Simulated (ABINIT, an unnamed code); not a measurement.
## MgB2C2 (Pnnm): G0W0 on several meshes in ABINIT

Aim: the GW shift of MgB2C2 (Pnnm) against the k mesh.

Method: PBEsol and many-body steps on it, plane waves, in ABINIT 10.8.3.

Most raw output is cut from this account.

### Step 1. The structure

The structure is orthorhombic, space group Pnnm (No. 58). Conventional cell: a = 4.615 Å, b = 7.179 Å, c = 2.765 Å, α = 90.00°, β = 90.00°, γ = 90.00°. Mg has 6 C at 2.32 to 2.40 Å and 6 B at 2.42 to 2.44 Å nearest. Nearest to B lie 3 C at 1.57 to 1.59 Å and 3 Mg at 2.42 to 2.44 Å. Nearest to C lie 3 B at 1.57 to 1.59 Å and 3 Mg at 2.32 to 2.40 Å. Farther neighbours are not listed.

Structure file:

```cif
data_structure
_symmetry_space_group_name_H-M 'P 1'
_symmetry_Int_Tables_number 1
_cell_length_a 4.6148
_cell_length_b 7.1789
_cell_length_c 2.7653
_cell_angle_alpha 90.000
_cell_angle_beta 90.000
_cell_angle_gamma 90.000
_cell_volume 91.61
loop_
_atom_site_label
_atom_site_type_symbol
_atom_site_fract_x
_atom_site_fract_y
_atom_site_fract_z
_atom_site_occupancy
Mg1 Mg 0.50000 0.50000 0.50000 1
Mg2 Mg 0.00000 0.00000 0.00000 1
B3 B 0.88345 0.72963 0.50000 1
B4 B 0.11655 0.27037 0.50000 1
B5 B 0.61655 0.22963 0.00000 1
B6 B 0.38345 0.77037 0.00000 1
C7 C 0.78548 0.22034 0.50000 1
C8 C 0.21452 0.77966 0.50000 1
C9 C 0.71452 0.72034 0.00000 1
C10 C 0.28548 0.27966 0.00000 1
```

The cell and positions are those that the Materials Project relaxed with its own functionals (PBE, PBE+U or r2SCAN), kept fixed.

### Step 2. Empty states on the mesh, 4×2×4 mesh, 254 bands

This step: ABINIT 10.8.3; DFT, PBEsol, plane waves, norm-conserving pseudopotentials.

The sums over transitions need many empty states on a uniform mesh; this step solves for them.

run.abi

```
acell 3*1.0 Angstrom
rprim 
  4.614773700000 0.000000000000 0.000000000000
  0.000000000000 7.178871410000 0.000000000000
  0.000000000000 0.000000000000 2.765296290000
ntypat 3
znucl 12 5 6
natom 10
typat 1 1 2 2 2 2 3 3 3 3
xred 
  0.500000000000 0.500000000000 0.500000000000
  0.000000000000 0.000000000000 0.000000000000
  0.883450940000 0.729625690000 0.500000000000
  0.116549060000 0.270374310000 0.500000000000
  0.616549060000 0.229625690000 0.000000000000
  0.383450940000 0.770374310000 0.000000000000
  0.785476000000 0.220340420000 0.500000000000
  0.214524000000 0.779659580000 0.500000000000
  0.714524000000 0.720340420000 0.000000000000
  0.285476000000 0.279659580000 0.000000000000
pp_dirpath "pseudos"
pseudos "Mg.upf, B.upf, C.upf"
ecut 38
ngkpt 4 2 4
nshiftk 1
shiftk 0 0 0
kptopt 1
chksymbreak 0
iscf -2
irdden 1
istwfk *1
nband 254
nbdbuf 22
tolwfr 1e-09
nstep 60
prtvol 0
indata_prefix "in"
outdata_prefix "out"
tmpdata_prefix "tmp"
```

Started as:

```bash
$ OMP_NUM_THREADS=1 mpirun -n 8 abinit run.abi > log
```

Elapsed: 4.2 min, on 8 MPI ranks of Arm Neoverse V2, shared host; peak memory 1.2 GiB.

Numbers from this step:

```yaml
gap: 1.234 eV
k_of_the_valence_top: 0, 0, 0
k_of_the_conduction_bottom: 0, 0, 0.25
least_direct_gap: 1.745 eV
k_points_computed: 18
lowest_point_of_the_top_converged_band_above_the_valence_top: 87.7420 eV
```

On this mesh the gap is 1.234 eV.

The density comes from a self-consistent run that is not shown.

### Step 3. Screening, 4×2×4 mesh, 108 bands, screening to 141.5 eV

The RPA dielectric matrix is built and inverted for each q.

This step: RPA screening on PBEsol, plane waves, norm-conserving pseudopotentials.

run.abi, as its differences from that of step 2:

```diff
@@ -28,10 +28,11 @@
 chksymbreak 0
-iscf -2
-irdden 1
 istwfk *1
-nband 254
-nbdbuf 22
-tolwfr 1e-09
-nstep 60
-prtvol 0
+occopt 1
+irdwfk 1
+optdriver 3
+nband 108
+ecuteps 5.2
+inclvkb 2
+awtr 1
+symchi 1
 indata_prefix "in"
```

Elapsed: 95 s, on 8 MPI ranks; peak memory 4.3 GiB.

This step gave:

```
ε∞ with local fields, on this mesh, along the program's q direction : 8.402
the same without local fields                                       : 8.965
plasma frequency                                                    : 26.88 eV
plane waves in the screening matrix                                 : 353
```

Local fields lower ε∞ by 6 %. On a Γ-centred mesh this coarse the value itself is usually too large, while a short band sum pulls it down.

### Step 4. 4×2×4

The self-energy is evaluated for the states that the input lists, and the levels follow from it, in one-shot runs by the linearised quasiparticle equation.

This step: G0W0 on PBEsol, plane waves, norm-conserving pseudopotentials.

run.abi, as its differences from that of step 3:

```diff
@@ -31,8 +31,17 @@
 irdwfk 1
-optdriver 3
+optdriver 4
 nband 108
+gwcalctyp 0
+ecutsigx 38
+symsigma 1
+nkptgw 2
+kptgw 
+  0.0000000000 0.0000000000 0.0000000000
+  0.0000000000 0.0000000000 0.2500000000
+bdgw 
+  23 26
+  23 26
 ecuteps 5.2
-inclvkb 2
-awtr 1
-symchi 1
+irdscr 1
+ppmodel 1
 indata_prefix "in"
```

It took 18 s on 8 MPI ranks; peak memory 3.1 GiB.

This step gave:

| Item | Value |
| --- | --- |
| G0W0 gap on the points computed | 1.783 eV |
| starting gap on the mesh | 1.234 eV |
| k of the valence top | 0, 0, 0 |
| k of the conduction bottom | 0, 0, 0.25 |
| Z at the valence top | 0.795 |
| Z at the conduction bottom | 0.807 |
| least direct G0W0 gap on the computed points | 2.342 eV |

The gap on the mesh goes from 1.23 eV to 1.78 eV, a correction of +0.55 eV.

### Step 5. Empty states on the mesh, 2×1×4 mesh, 118 bands

This step: DFT, PBEsol, plane waves, norm-conserving pseudopotentials.

run.abi, as its differences from that of step 4:

```diff
@@ -23,3 +23,3 @@
 ecut 38
-ngkpt 4 2 4
+ngkpt 2 1 4
 nshiftk 1
@@ -28,20 +28,10 @@
 chksymbreak 0
+iscf -2
+irdden 1
 istwfk *1
-occopt 1
-irdwfk 1
-optdriver 4
-nband 108
-gwcalctyp 0
-ecutsigx 38
-symsigma 1
-nkptgw 2
-kptgw 
-  0.0000000000 0.0000000000 0.0000000000
-  0.0000000000 0.0000000000 0.2500000000
-bdgw 
-  23 26
-  23 26
-ecuteps 5.2
-irdscr 1
-ppmodel 1
+nband 118
+nbdbuf 10
+tolwfr 1e-09
+nstep 60
+prtvol 0
 indata_prefix "in"
```

The job ended after 28 s (8 MPI ranks; peak memory 0.67 GiB; 3.7 min of CPU time).

This step gave:

```yaml
gap: 1.234 eV
k_of_the_valence_top: 0, 0, 0
k_of_the_conduction_bottom: 0, 0, 0.25
least_direct_gap: 1.745 eV
k_points_computed: 6
lowest_point_of_the_top_converged_band_above_the_valence_top: 44.59 eV
```

On this mesh the gap is 1.234 eV.

### Step 6. Screening, 2×1×4 mesh, 108 bands, screening to 141.5 eV

This step: RPA screening on PBEsol, plane waves, norm-conserving pseudopotentials.

run.abi, as its differences from that of step 5:

```diff
@@ -28,10 +28,11 @@
 chksymbreak 0
-iscf -2
-irdden 1
 istwfk *1
-nband 118
-nbdbuf 10
-tolwfr 1e-09
-nstep 60
-prtvol 0
+occopt 1
+irdwfk 1
+optdriver 3
+nband 108
+ecuteps 5.2
+inclvkb 2
+awtr 1
+symchi 1
 indata_prefix "in"
```

Elapsed: 17 s, on 8 MPI ranks; peak memory 2 GiB.

Numbers from this step:

* ε∞ with local fields, on this mesh, along the program's q direction: 8.741
* the same without local fields: 9.379
* plasma frequency: 26.88 eV
* plane waves in the screening matrix: 353

### Step 7. 2×1×4

This step: G0W0 on PBEsol, plane waves, norm-conserving pseudopotentials.

run.abi, as its differences from that of step 6:

```diff
@@ -31,8 +31,17 @@
 irdwfk 1
-optdriver 3
+optdriver 4
 nband 108
+gwcalctyp 0
+ecutsigx 38
+symsigma 1
+nkptgw 2
+kptgw 
+  0.0000000000 0.0000000000 0.0000000000
+  0.0000000000 0.0000000000 0.2500000000
+bdgw 
+  23 26
+  23 26
 ecuteps 5.2
-inclvkb 2
-awtr 1
-symchi 1
+irdscr 1
+ppmodel 1
 indata_prefix "in"
```

The job ended after 7.2 s (8 MPI ranks; peak memory 1.6 GiB).

Numbers from this step:

```yaml
g0w0_gap_on_the_points_computed: 1.732 eV
starting_gap_on_the_mesh: 1.234 eV
k_of_the_valence_top: 0, 0, 0
k_of_the_conduction_bottom: 0, 0, 0.25
z_at_the_valence_top: 0.792
z_at_the_conduction_bottom: 0.802
least_direct_g0w0_gap_on_the_computed_points: 2.330 eV
```

Against G0W0 in ABINIT (4×2×4 mesh, 108 bands, screening to 141.5 eV, Godby-Needs plasmon pole), the gap moves by −0.051 eV.

### Step 8. Empty states on the mesh, 4×2×6 mesh, 118 bands

This step: DFT, PBEsol, plane waves, norm-conserving pseudopotentials.

run.abi, as its differences from that of step 7:

```diff
@@ -23,3 +23,3 @@
 ecut 38
-ngkpt 2 1 4
+ngkpt 4 2 6
 nshiftk 1
@@ -28,20 +28,10 @@
 chksymbreak 0
+iscf -2
+irdden 1
 istwfk *1
-occopt 1
-irdwfk 1
-optdriver 4
-nband 108
-gwcalctyp 0
-ecutsigx 38
-symsigma 1
-nkptgw 2
-kptgw 
-  0.0000000000 0.0000000000 0.0000000000
-  0.0000000000 0.0000000000 0.2500000000
-bdgw 
-  23 26
-  23 26
-ecuteps 5.2
-irdscr 1
-ppmodel 1
+nband 118
+nbdbuf 10
+tolwfr 1e-09
+nstep 60
+prtvol 0
 indata_prefix "in"
```

The job ended after 76 s (8 MPI ranks; peak memory 0.92 GiB).

Numbers from this step:

| Quantity | Value |
| --- | --- |
| gap | 1.373 eV |
| k of the valence top | 0, 0, 0 |
| k of the conduction bottom | 0, 0, 0.1667 |
| least direct gap | 1.745 eV |
| k points computed | 24 |
| lowest point of the top converged band, above the valence top | 43.96 eV |

On this mesh the gap is 1.373 eV.

### Step 9. Screening, 4×2×6 mesh, 108 bands, screening to 141.5 eV

This step: RPA screening on PBEsol, plane waves, norm-conserving pseudopotentials.

run.abi, as its differences from that of step 8:

```diff
@@ -28,10 +28,11 @@
 chksymbreak 0
-iscf -2
-irdden 1
 istwfk *1
-nband 118
-nbdbuf 10
-tolwfr 1e-09
-nstep 60
-prtvol 0
+occopt 1
+irdwfk 1
+optdriver 3
+nband 108
+ecuteps 5.2
+inclvkb 2
+awtr 1
+symchi 1
 indata_prefix "in"
```

It took 3.1 min on 8 MPI ranks; peak memory 5.5 GiB; 25 min of CPU time.

Numbers from this step:

- ε∞ with local fields, on this mesh, along the program's q direction: 8.983
- the same without local fields: 9.568
- plasma frequency: 26.88 eV
- plane waves in the screening matrix: 353

### Step 10. 4×2×6

This step: G0W0 on PBEsol, plane waves, norm-conserving pseudopotentials.

run.abi, as its differences from that of step 9:

```diff
@@ -31,8 +31,17 @@
 irdwfk 1
-optdriver 3
+optdriver 4
 nband 108
+gwcalctyp 0
+ecutsigx 38
+symsigma 1
+nkptgw 2
+kptgw 
+  0.0000000000 0.0000000000 0.0000000000
+  0.0000000000 0.0000000000 0.1666666667
+bdgw 
+  23 26
+  23 26
 ecuteps 5.2
-inclvkb 2
-awtr 1
-symchi 1
+irdscr 1
+ppmodel 1
 indata_prefix "in"
```

Wall time 22 s (8 MPI ranks); peak memory 4 GiB.

This step gave:

```
G0W0 gap on the points computed              : 1.935 eV
starting gap on the mesh                     : 1.373 eV
k of the valence top                         : 0, 0, 0
k of the conduction bottom                   : 0, 0, 0.1667
least direct G0W0 gap on the computed points : 2.336 eV
```

Against G0W0 in ABINIT (4×2×4 mesh, 108 bands, screening to 141.5 eV, Godby-Needs plasmon pole), the gap moves by +0.152 eV.

### Step 11. Side by side

Times are wall times on 8 MPI ranks of Arm Neoverse V2, shared host, good to a factor of about two. A run's time includes the screening step that it read.

```
  run   mesh  bands  screening cutoff (eV)  DFT gap (eV)  gap on the mesh (eV)  direct (eV)  ε∞ used     time
4×2×4  4×2×4    108                  141.5         1.234                 1.783        2.342     8.40  1.9 min
2×1×4  2×1×4    108                  141.5         1.234                 1.732        2.330     8.74     24 s
4×2×6  4×2×6    108                  141.5         1.373                 1.935        2.336     8.98  3.4 min
```

### Step 12. Outcome

| Property | Result |
| --- | --- |
| 4×2×4 | 1.783 eV |
| 2×1×4 | 1.732 eV |
| 4×2×6 | 1.935 eV |
| known limits | not at the basis limit; coarse k mesh |

In words: 2×1×4: −0.051 eV against 4×2×4. 4×2×6: +0.152 eV against 4×2×4, +0.139 eV of it in the start. Bands and cutoff are finite, so the gap is not at the basis limit. The miss can reach some tenths of an eV and take either sign; the mesh is an error of its own. In the G0W0 runs levels were corrected at 2 k points alone, so a gap called «on the mesh» is the least over those, and an edge elsewhere would be missed. The 4×2×4 mesh is coarse for this cell, which bears on the long-range parts of exchange and screening.

[Paths, hosts, dates, memory and timing lines, banners, echoed tables and standing remarks are left out of the program output.]

[Logs are printed without paths, hosts, clocks, repeated set-up lines and the standing remarks that a program may print on its own settings, such as how far it seeks lower states.]

[Runs of the session that timed out or met a known fault of the program may be left out.]

[Hosts, paths, dates, database ids (printed as entryN), source tags and the programs' standing remarks are cut or masked in the printed files.]

[G0W0 gaps are taken among the corrected bands and points alone; a level outside them can change the order at an edge.]

[Where the unnamed code stands beside ABINIT at settings called matched, ABINIT's density can come from a denser mesh and the files from another edition; pairs whose starting gaps differed by over 0.03 eV were left out, so agreement reads better than it is.]
